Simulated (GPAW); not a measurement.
# Near-edge structure at the Ag L₃ edge of KAgF3 (Cmmm), part 2 of 3

How does the Ag L₃ edge of KAgF3 (Cmmm) move when the bonds are compressed or stretched?

GPAW 26.7.0; X-ray absorption from dipole matrix elements to empty bands, plane-wave PAW PBE.

So far. Step 2 (Ground state of the crystal): The mesh shows no gap, so the system is treated as a metal and the core electron is put at the Fermi level (neutral cell).

### Step 4. Spectrum with XCH, Ag atom 1

The holes are 6.1 Å apart. In GPAW the data set carries the hole's charge, so charge=0 means a charged cell and charge=-1 a neutral one. The excited electron is kept in the cell, where it fills the lowest empty states and screens the hole. After the field has converged, empty bands are computed with the density fixed and the dipole matrix elements are summed.

The absorber has 2 F at 2.08 Å and 4 F at 2.20 Å (distorted octahedral, site symmetry mmm).

xas.py reads:

```python
import numpy as np
from ase import Atoms
from ase.parallel import parprint, paropen
from gpaw import GPAW, PW, FermiDirac, Mixer, MixerDif, setup_paths
from gpaw.test import gen
setup_paths.insert(0, '.')
gen('Ag', name='fch2p', xcname='PBE', corehole=(2, 1, 1), write_xml=True)
from gpaw.mpi import world
world.barrier()

atoms = Atoms('Ag2K2F6',
    cell=[[3.093, -3.135, 4.15],
     [3.093, 3.135, 4.15],
     [-3.093, -3.135, 4.15]],
    scaled_positions=[[0.5, 0, 0.5],
     [0.5, 0.5, 0],
     [0, 0.25, 0.25],
     [0, 0.75, 0.75],
     [0.5, 0.25, 0.75],
     [0.5, 0.75, 0.25],
     [0, 0.25, 0.75],
     [0, 0.75, 0.25],
     [0.5, 0.75, 0.75],
     [0.5, 0.25, 0.25]],
    pbc=True)
atoms.calc = calc = GPAW(legacy_gpaw=True, mode=PW(500), xc='PBE', setups={0: 'fch2p'},
    kpts={'size': (4, 4, 4), 'gamma': True}, occupations=FermiDirac(0.1),
    charge=-1, mixer=Mixer(0.1, 5, 50), maxiter=150,
    convergence={'density': 0.0001}, txt='scf.txt')
energy = atoms.get_potential_energy() + calc.get_reference_energy()
ef = calc.get_fermi_level()
out = dict(energy=energy, fermi=ef, forces=atoms.get_forces().tolist())
parprint(f'all-electron energy {energy:.4f} eV, Fermi level {ef:.4f} eV')
ev = np.array([[calc.get_eigenvalues(k, s) for k in range(len(calc.get_ibz_k_points()))] for s in range(calc.get_number_of_spins())])
out['homo'], out['lumo'], out['counts'] = ev[ev < ef].max(), ev[ev > ef].min(), sorted(set((ev < ef).sum((0, 2)).tolist()))
out['filled'] = (ev[:, 0] < ef).sum(1).tolist()

from ase.units import Ha
from gpaw.xas import dipole_matrix_elements
nb = int(calc.get_number_of_electrons() / 2) + 99
top, nb = nb, nb + 8 + nb // 12
nscf = calc.fixed_density(kpts={'size': (4, 4, 4), 'gamma': True}, nbands=nb,
    convergence={'bands': top, 'eigenstates': 1e-5}, maxiter=60, txt='nscf.txt')
cell = atoms.cell.array
ops = [cell.T @ U.T @ np.linalg.inv(cell.T) for U in nscf.wfs.kd.symmetry.op_scc]
E = np.arange(-6, 34, 0.1)
fwhm = np.interp(E, [4, 25], [2.4, 3.5])
Y, X, zero, highest = 0, 0, 1e9, 1e9
for spin in range(nscf.get_number_of_spins()):
    wfs = nscf.wfs
    A = dipole_matrix_elements(wfs.setups[0])
    eps = np.zeros((wfs.kd.nibzkpts, nb))
    d = np.zeros((3, A.shape[1], wfs.kd.nibzkpts, nb), complex)
    for kpt in wfs.kpt_u:
        if kpt.s == spin and 0 in kpt.P_ani:
            eps[kpt.k] = kpt.eps_n * Ha
            d[:, :, kpt.k] = (kpt.weight * wfs.nspins / 2) ** 0.5 * np.inner(A, kpt.P_ani[0])
    world.sum(eps)
    world.sum(d)
    T = np.einsum('amkn,bmkn->abkn', d, d.conj()).real
    T = sum(np.einsum('ai,ijkn,bj->abkn', R, T, R) for R in ops) / len(ops)
    empty = eps > ef
    zero, highest = min(zero, eps[empty].min()), min(highest, eps[:, top - 1].min())
    lines = [(eps, T, empty)] if spin == 0 else lines + [(eps, T, empty)]
for eps, T, empty in lines:
    f = np.einsum('aakn->akn', T).reshape(3, -1)
    x = eps.ravel() - zero
    w = np.interp(x, E, fwhm) / 2.35482
    g = np.exp(-0.5 * ((E[:, None] - x) / w) ** 2) / (w * (2 * np.pi) ** 0.5)
    Y = Y + (f * empty.ravel()) @ g.T
    X = X + (f * ~empty.ravel()) @ g.T
out.update(E=E.round(2).tolist(), xas=Y.tolist(), xes=X.tolist(), zero=zero, valid=highest - zero, nk=len(eps), nb=nb)
for i in range(0, len(E), 10):
    parprint(f'{E[i]:7.2f}', *(f'{v:10.3e}' for v in Y[:, i]))
import json
with paropen('out.json', 'w') as f:
    json.dump(out, f)
```

Command:

```
$ OMP_NUM_THREADS=1 mpirun -n 2 gpaw python xas.py
```

Numbers of over 12 decimals in the logs are rounded to 6 here.

Log:

```text
Input parameters:
  charge: -1
  convergence: {density: 0.0001}
  kpts: {gamma: True,
         size: (4, 4, 4)}
  maxiter: 150
  mixer: {backend: pulay,
          beta: 0.1,
          method: separate,
          nmaxold: 5,
          weight: 50}
  mode: {ecut: 500.0,
         name: pw}
  occupations: {fixmagmom: False,
                name: fermi-dirac,
                width: 0.1}
  setups: {0: fch2p}
  xc: PBE

Initialize ...

[... PAW data sets ...]

Reference energy: -334839.813478  # eV

Spin-paired calculation

[... convergence settings ...]
Symmetries present (total): 8
  [... symmetry matrices ...]

64 k-points: 4 x 4 x 4 Monkhorst-Pack grid + [1/8,1/8,1/8]
18 k-points in the irreducible part of the Brillouin zone
       k-points in crystal coordinates                weights
   0:     0.00000000    0.00000000    0.00000000          1/64
   1:     0.25000000   -0.25000000   -0.25000000          2/64
   2:     0.25000000   -0.25000000    0.25000000          2/64
   3:     0.25000000    0.00000000    0.00000000          4/64
   4:     0.25000000    0.00000000    0.25000000          4/64
   5:     0.25000000    0.25000000   -0.25000000          2/64
   6:     0.25000000    0.25000000    0.00000000          4/64
   7:     0.25000000    0.25000000    0.25000000          2/64
   8:     0.50000000    0.00000000    0.00000000          2/64
   9:     0.50000000    0.00000000    0.25000000          8/64
          ...
  17:     0.50000000    0.50000000    0.50000000          1/64

Wave functions: Plane wave expansion
  Cutoff energy: 500.000 eV
  Number of coefficients (min, max): 4047, 4112
  Pulay-stress correction: 0.000000 eV/Ang^3 (de/decut=0.000000)
  Using FFTW library
  Wavefunction extrapolation:
    Improved wavefunction reuse through dual PAW basis

Occupation numbers: Fermi-Dirac:
  width: 0.1000  # eV

Eigensolver
   Davidson(niter=2)

Densities:
  Coarse grid: 32*32*32 grid
  Fine grid: 64*64*64 grid
  Total Charge: 0.000000

Density mixing:
  Method: separate
  Backend: pulay
  Linear mixing parameter: 0.1
  old densities: 5
  Width of damping distribution: 1.1
  Damping of long wavelength oscillations: 50

[... Hamiltonian set-up ...]
Number of atoms: 10
Number of atomic orbitals: 58
Number of bands in calculation: 58
Number of valence electrons: 95
Bands to converge: occupied

... initialized

Initializing position-dependent things.

Density initialized from atomic densities
Creating initial wave functions:
  58 bands from LCAO basis set

               F

             K      F

           F     F
                    Ag
        F      F
           Ag
             K

Atomic positions and initial magnetic moments

Positions:
   0 Ag     0.000000   -3.135000    4.150000    ( 0.0000,  0.0000,  0.0000)
   1 Ag     3.093000    0.000000    4.150000    ( 0.0000,  0.0000,  0.0000)
   2 K      0.000000    0.000000    2.075000    ( 0.0000,  0.0000,  0.0000)
   3 K      0.000000    0.000000    6.225000    ( 0.0000,  0.0000,  0.0000)
   4 F      0.000000   -3.135000    6.225000    ( 0.0000,  0.0000,  0.0000)
   5 F      3.093000    0.000000    6.225000    ( 0.0000,  0.0000,  0.0000)
   6 F     -1.546500   -1.567500    4.150000    ( 0.0000,  0.0000,  0.0000)
   7 F      1.546500    1.567500    4.150000    ( 0.0000,  0.0000,  0.0000)
   8 F      1.546500   -1.567500    8.300000    ( 0.0000,  0.0000,  0.0000)
   9 F      1.546500   -1.567500    4.150000    ( 0.0000,  0.0000,  0.0000)

Unit cell:
           periodic     x           y           z      points  spacing
  1. axis:    yes    3.093000   -3.135000    4.150000    32     0.1376
  2. axis:    yes    3.093000    3.135000    4.150000    32     0.1563
  3. axis:    yes   -3.093000   -3.135000    4.150000    32     0.1550

  Lengths:   6.051229   6.051229   6.051229
  Angles:   93.401145  61.479032  62.406639

Effective grid spacing dv^(1/3) = 0.1700

iter:   1   -50.232917
iter:   2   -48.095337   -1.40  -1.38
iter:   3   -46.410977   -1.18  -1.44
iter:   4   -46.296731   -2.37  -1.57
iter:   5   -46.266437   -2.29  -1.79
iter:   6   -46.222508   -2.54  -2.40
iter:   7   -46.214382   -3.11  -2.61
iter:   8   -46.214282c  -3.25  -2.93
iter:   9   -46.210645c  -3.99  -3.01
iter:  10   -46.210544c  -4.99  -3.45
iter:  11   -46.210496c  -5.57  -3.59
iter:  12   -46.210580c  -5.73  -3.70
iter:  13   -46.210566c  -6.65  -4.07c
iter:  14   -46.210565c  -7.01  -4.22c
iter:  15   -46.210572c  -7.35  -4.38c
iter:  16   -46.210561c  -7.56c -4.56c

Converged after 16 iterations.

Dipole moment: (-0.000000, 0.000000, -0.000000) |e|*Ang

Energy contributions relative to reference atoms: (reference = -334839.813478)

Kinetic:        +80.799151
Potential:      -76.171417
External:        +0.000000
XC:             -50.757187
Entropy (-ST):   -0.115140
Local:           -0.023538
SIC:             +0.000000
--------------------------
Free energy:    -46.268132
Extrapolated:   -46.210561

Showing only first 2 kpts
 Kpt  Band  Eigenvalues  Occupancy
  0    45      0.68175    2.00000
  0    46      2.57556    0.48724
  0    47      2.88840    0.02781
  0    48      5.09221    0.00000

  1    45      0.82469    2.00000
  1    46      1.94229    1.98903
  1    47      2.37645    1.40454
[...]
Fermi level: 2.46227

No gap
No difference between direct/indirect transitions

Forces in eV/Ang:
  0 Ag   -0.00000    0.00000    0.00000
  1 Ag    0.00000    0.00000    0.00000
  2 K     0.00000    0.00000    0.00626
  3 K     0.00000    0.00000   -0.00626
  4 F     0.00000    0.00000    0.22063
  5 F     0.00000    0.00000   -0.22063
  6 F     0.20368   -0.21482    0.00000
  7 F    -0.20368    0.21482    0.00000
  8 F     0.20368    0.21482    0.00000
  9 F    -0.20368   -0.21482    0.00000
Scalar-relativistic atomic PBE calculation for Ag (Silver, Z=47)
Core hole in 2p state (2p occupation: 5.0)
750 radial gridpoints.
|------------------------------------------------|
|------------------------------------------------|
[... the atom generator's iteration count ...]

Energy contributions:
-------------------------
Kinetic:    +5388.572391
XC:          -144.159728
Potential: -10433.159602
-------------------------
Total:      -5188.746940

state      eigenvalue         ekin         rmax
-----------------------------------------------
1s^2.0 :  -936.881598  1182.521368        0.020
2s^2.0 :  -141.110553   247.050468        0.113
2p^5.0 :  -127.566368   235.694848        0.091
3s^2.0 :   -26.684794    70.027837        0.329
3p^6.0 :   -22.113716    65.305008        0.320
3d^10.0:   -14.877319    59.903234        0.266
4s^2.0 :    -4.105579    17.917840        0.805
4p^6.0 :    -2.739812    15.038497        0.852
4d^10.0:    -0.763952     9.192619        0.978
5s^1.0 :    -0.469851     2.043573        2.270
5p^0.0 :    -0.268896     1.150635        2.876
-----------------------------------------------
(units: Bohr and Hartree)

Generating PAW setup
Kinetic energy of the core from tauc = 5337.202345141231
Cutoffs:
rc(s)=2.430
rc(p)=2.510
rc(d)=2.230
rc(vbar)=2.460
rc(comp)=2.370
rc(nct)=2.510

Kinetic energy of the core states: 5204.371648
Charge: 1.0
Core electrons: 29.0
Valence electrons: 17.0
Pseudo-core charge: 0.052174
Shape function alpha=1.780
Pseudo-electron charge 5.117194
state    eigenvalue         norm
--------------------------------
5s(1) :    -0.469851     1.101693
*s    :     0.530149
4p(6) :    -2.739812     0.076224
5p(0) :    -0.268896     1.011933
4d(10):    -0.763952     0.350599
*d    :     0.236048
--------------------------------

Diagonalizing with gridspacing h=0.050

state   all-electron     PAW
-------------------------------
5s:      -0.469851    -0.470095
4p:      -2.739812    -2.740288
4d:      -0.763952    -0.764808
*f:                   -0.022195
-------------------------------
all-electron energy -334886.0240 eV, Fermi level 2.4623 eV
[...]
31.00  5.952e-06  5.875e-06  6.316e-06
  32.00  5.580e-06  5.443e-06  6.103e-06
  33.00  4.656e-06  4.533e-06  5.162e-06
```

Run time: 3.2 min. Hardware: 2 MPI ranks of Arm Neoverse V1, shared host; peak memory 0.48 GiB; 6.3 min of CPU time.

The Ag L₃ spectrum, Ag atom 1, excited-electron core hole (neutral cell) (energy from the lowest empty level; intensity scaled to a mean of 1 over the first 20 eV; polarised curves are means over the symmetry-equivalent atoms):

```
E (eV)  isotropic  ε ∥ x  ε ∥ y  ε ∥ z
  -2.0       0.10   0.07   0.07   0.15
  -1.4       0.27   0.20   0.20   0.42
  -0.8       0.54   0.39   0.40   0.83
  -0.2       0.76   0.54   0.56   1.17
   0.4       0.76   0.54   0.56   1.18
   1.0       0.55   0.39   0.40   0.85
   1.6       0.29   0.21   0.22   0.44
   2.2       0.14   0.12   0.12   0.17
   2.8       0.11   0.13   0.12   0.07
   3.4       0.15   0.20   0.18   0.06
   4.0       0.22   0.30   0.27   0.10
   4.6       0.29   0.40   0.35   0.14
   5.2       0.34   0.45   0.40   0.17
   5.8       0.36   0.47   0.42   0.20
   6.4       0.37   0.46   0.41   0.23
   7.0       0.40   0.48   0.44   0.28
   7.6       0.48   0.57   0.52   0.36
   8.2       0.61   0.71   0.67   0.47
   8.8       0.73   0.83   0.80   0.57
   9.4       0.79   0.88   0.86   0.62
  10.0       0.76   0.83   0.84   0.62
  10.6       0.72   0.77   0.78   0.60
  11.2       0.72   0.76   0.77   0.63
  11.8       0.79   0.82   0.83   0.72
  12.4       0.89   0.91   0.91   0.84
  13.0       0.96   0.97   0.97   0.94
  13.6       1.01   1.00   1.01   1.01
  14.2       1.07   1.06   1.07   1.08
  14.8       1.23   1.23   1.24   1.23
  15.4       1.55   1.55   1.56   1.52
  16.0       2.00   2.02   2.02   1.95
  16.6       2.46   2.48   2.49   2.41
  17.2       2.76   2.78   2.78   2.71
  17.8       2.78   2.80   2.80   2.75
  18.4       2.57   2.58   2.57   2.56
  19.0       2.24   2.25   2.22   2.24
  19.6       1.91   1.92   1.89   1.92
  20.2       1.66   1.67   1.64   1.66
  20.8       1.49   1.51   1.49   1.48
  21.4       1.41   1.43   1.42   1.38
  22.0       1.40   1.41   1.42   1.36
  22.6       1.45   1.47   1.49   1.40
  23.2       1.57   1.59   1.61   1.50
  23.8       1.74   1.77   1.80   1.64
  24.4       1.94   2.00   2.02   1.80
  25.0       2.15   2.24   2.25   1.96
  25.6       2.34   2.46   2.47   2.09
  26.2       2.50   2.64   2.65   2.21
  26.8       2.65   2.80   2.82   2.34
  27.4       2.82   2.96   2.99   2.51
  28.0       3.02   3.14   3.18   2.74
  28.6       3.25   3.34   3.38   3.02
  29.2       3.47   3.52   3.56   3.32
  29.8       3.65   3.66   3.68   3.61
  30.4       3.78   3.75   3.73   3.85
  31.0       3.81   3.75   3.70   3.98
  31.6       3.73   3.66   3.58   3.96
```

Main maxima below 30 eV (height): 0.2 eV (0.79), 9.4 eV (0.79) and 17.6 eV (2.81). At an L edge the dipole rule selects empty d (and weakly s) states on the absorber, and this run shows no strong white line at the onset.

The energy difference (zero at 3395 eV) isn't read as a photon energy: for so heavy an absorber the terms left out (core spin–orbit splitting, the hole's spin, the functional's error) amount to tens of eV or more.

### Step 5. Supercell without a hole, the energy reference

The cell changes for the next run, so it gets a reference energy of its own.

The cell differs from the one that the last finished run ended in (a 6.051 → 5.990 Å, b 6.051 → 5.990 Å, c 6.051 → 5.990 Å).

scf.py reads:

```python
import numpy as np
from ase import Atoms
from ase.parallel import parprint, paropen
from gpaw import GPAW, PW, FermiDirac, Mixer, MixerDif, setup_paths
from gpaw.test import gen
setup_paths.insert(0, '.')
gen('Ag', name='nch2p', xcname='PBE', corehole=(2, 1, 0), write_xml=True)
from gpaw.mpi import world
world.barrier()

atoms = Atoms('Ag2K2F6',
    cell=[[3.06175544, -3.10333117, 4.10807794],
     [3.06175544, 3.10333117, 4.10807794],
     [-3.06175544, -3.10333117, 4.10807794]],
    scaled_positions=[[0.5, 0, 0.5],
     [0.5, 0.5, 0],
     [0, 0.25, 0.25],
     [0, 0.75, 0.75],
     [0.5, 0.25, 0.75],
     [0.5, 0.75, 0.25],
     [0, 0.25, 0.75],
     [0, 0.75, 0.25],
     [0.5, 0.75, 0.75],
     [0.5, 0.25, 0.25]],
    pbc=True)
atoms.calc = calc = GPAW(legacy_gpaw=True, mode=PW(500), xc='PBE', setups={0: 'nch2p'},
    kpts={'size': (4, 4, 4), 'gamma': True}, occupations=FermiDirac(0.1),
    charge=0, mixer=Mixer(0.1, 5, 50), maxiter=150,
    convergence={'density': 0.0001}, txt='scf.txt')
energy = atoms.get_potential_energy() + calc.get_reference_energy()
ef = calc.get_fermi_level()
out = dict(energy=energy, fermi=ef, forces=atoms.get_forces().tolist())
parprint(f'all-electron energy {energy:.4f} eV, Fermi level {ef:.4f} eV')
ev = np.array([[calc.get_eigenvalues(k, s) for k in range(len(calc.get_ibz_k_points()))] for s in range(calc.get_number_of_spins())])
out['homo'], out['lumo'], out['counts'] = ev[ev < ef].max(), ev[ev > ef].min(), sorted(set((ev < ef).sum((0, 2)).tolist()))
out['filled'] = (ev[:, 0] < ef).sum(1).tolist()
import json
with paropen('out.json', 'w') as f:
    json.dump(out, f)
```

Command:

```
$ OMP_NUM_THREADS=1 mpirun -n 2 gpaw python scf.py
```

Log:

```text
Input parameters:
  convergence: {density: 0.0001}
  kpts: {gamma: True,
         size: (4, 4, 4)}
  maxiter: 150
  mixer: {backend: pulay,
          beta: 0.1,
          method: separate,
          nmaxold: 5,
          weight: 50}
  mode: {ecut: 500.0,
         name: pw}
  occupations: {fixmagmom: False,
                name: fermi-dirac,
                width: 0.1}
  setups: {0: nch2p}
  xc: PBE

Initialize ...

[...]
*s    :     0.838281
4p(6) :    -2.152673     0.097467
5p(0) :    -0.027117     1.000444
4d(10):    -0.273619     0.444645
*d    :     0.726381
--------------------------------

Diagonalizing with gridspacing h=0.050

state   all-electron     PAW
-------------------------------
5s:      -0.161719    -0.161848
4p:      -2.152673    -2.153187
4d:      -0.273619    -0.274436
*f:                    0.069174
-------------------------------
all-electron energy -338281.0390 eV, Fermi level 2.8067 eV
[key lines of the parts left out:]
Converged after 16 iterations.
Dipole moment: (-0.000000, 0.000000, -0.000000) |e|*Ang
Free energy:    -36.431594
Fermi level: 2.80666
```

Elapsed: 58 s, on 2 MPI ranks; peak memory 0.3 GiB.

Reference energy: -338281.039 eV with the cores included.

### Step 6. Spectrum with XCH, Ag atom 1

Shorter bonds are expected to push antibonding states and scattering resonances up, and longer ones down; the cell is scaled to test that.

Changed against the first core-hole run: volume scale from 1 to 0.97.

xas.py, as its differences from that of step 4:

```diff
@@ -11,5 +11,5 @@
 atoms = Atoms('Ag2K2F6',
-    cell=[[3.093, -3.135, 4.15],
-     [3.093, 3.135, 4.15],
-     [-3.093, -3.135, 4.15]],
+    cell=[[3.06175544, -3.10333117, 4.10807794],
+     [3.06175544, 3.10333117, 4.10807794],
+     [-3.06175544, -3.10333117, 4.10807794]],
     scaled_positions=[[0.5, 0, 0.5],
@@ -39,3 +39,3 @@
 from gpaw.xas import dipole_matrix_elements
-nb = int(calc.get_number_of_electrons() / 2) + 99
+nb = int(calc.get_number_of_electrons() / 2) + 96
 top, nb = nb, nb + 8 + nb // 12
```

Command:

```
$ OMP_NUM_THREADS=1 mpirun -n 2 gpaw python xas.py
```

Log:

```text
Input parameters:
  charge: -1
  convergence: {density: 0.0001}
  kpts: {gamma: True,
         size: (4, 4, 4)}
  maxiter: 150
  mixer: {backend: pulay,
          beta: 0.1,
          method: separate,
          nmaxold: 5,
          weight: 50}
  mode: {ecut: 500.0,
         name: pw}
  occupations: {fixmagmom: False,
                name: fermi-dirac,
                width: 0.1}
  setups: {0: fch2p}
  xc: PBE

[...]
*d    :     0.236048
--------------------------------

Diagonalizing with gridspacing h=0.050

state   all-electron     PAW
-------------------------------
5s:      -0.469851    -0.470095
4p:      -2.739812    -2.740288
4d:      -0.763952    -0.764808
*f:                   -0.022195
-------------------------------
all-electron energy -334885.8083 eV, Fermi level 2.8714 eV
[...]
32.00  5.831e-06  5.706e-06  6.251e-06
  33.00  5.169e-06  5.024e-06  5.641e-06
[key lines of the parts left out:]
Converged after 17 iterations.
Dipole moment: (-0.000000, 0.000000, -0.000000) |e|*Ang
Free energy:    -46.050472
Fermi level: 2.87138
```

It took 3.2 min on 2 MPI ranks; peak memory 0.47 GiB; 6.3 min of CPU time.

```
E (eV)  first run  this run
  -2.0       0.10      0.10
  -1.0       0.45      0.46
   0.0       0.79      0.82
   1.0       0.55      0.57
   2.0       0.17      0.18
   3.0       0.11      0.11
   4.0       0.22      0.21
   5.0       0.33      0.32
   6.0       0.37      0.36
   7.0       0.40      0.41
   8.0       0.57      0.58
   9.0       0.76      0.78
  10.0       0.76      0.77
  11.0       0.71      0.71
  12.0       0.82      0.83
  13.0       0.96      0.98
  14.0       1.04      1.06
  15.0       1.32      1.30
  16.0       2.00      1.94
  17.0       2.68      2.64
  18.0       2.74      2.73
  19.0       2.24      2.26
  20.0       1.73      1.74
  21.0       1.46      1.45
  22.0       1.40      1.35
  23.0       1.52      1.43
  24.0       1.80      1.67
  25.0       2.15      2.01
  26.0       2.45      2.31
  27.0       2.71      2.55
  28.0       3.02      2.81
  29.0       3.39      3.16
  30.0       3.70      3.51
  31.0       3.81      3.72
  32.0       3.60      3.69
```

Against the first run the r.m.s. difference is 5 %. The highest intensity below 24 eV stays at 17.6 eV.

The photon energy of the zero moves by +0.07 eV.

[end of part 2 of 3]

[Banner, clock and machine lines of the logs are left out without a mark of their own.]

[Logs are printed without paths, hosts, clocks, repeated set-up lines and the standing remarks that a program may print on its own settings, such as how far it seeks lower states.]

[Hosts, paths, dates, database ids (printed as entryN), source tags and the programs' standing remarks are cut or masked in the printed files.]

[Lists of maxima count a maximum above −3 eV only where it reaches 4 % of the highest in the window and stands out from its surroundings by 2 % of it (1.5 % where it reaches 55 %); shoulders and weaker maxima are passed over, and of the rest the first, up to two pre-edge ones and the few strongest are named.]
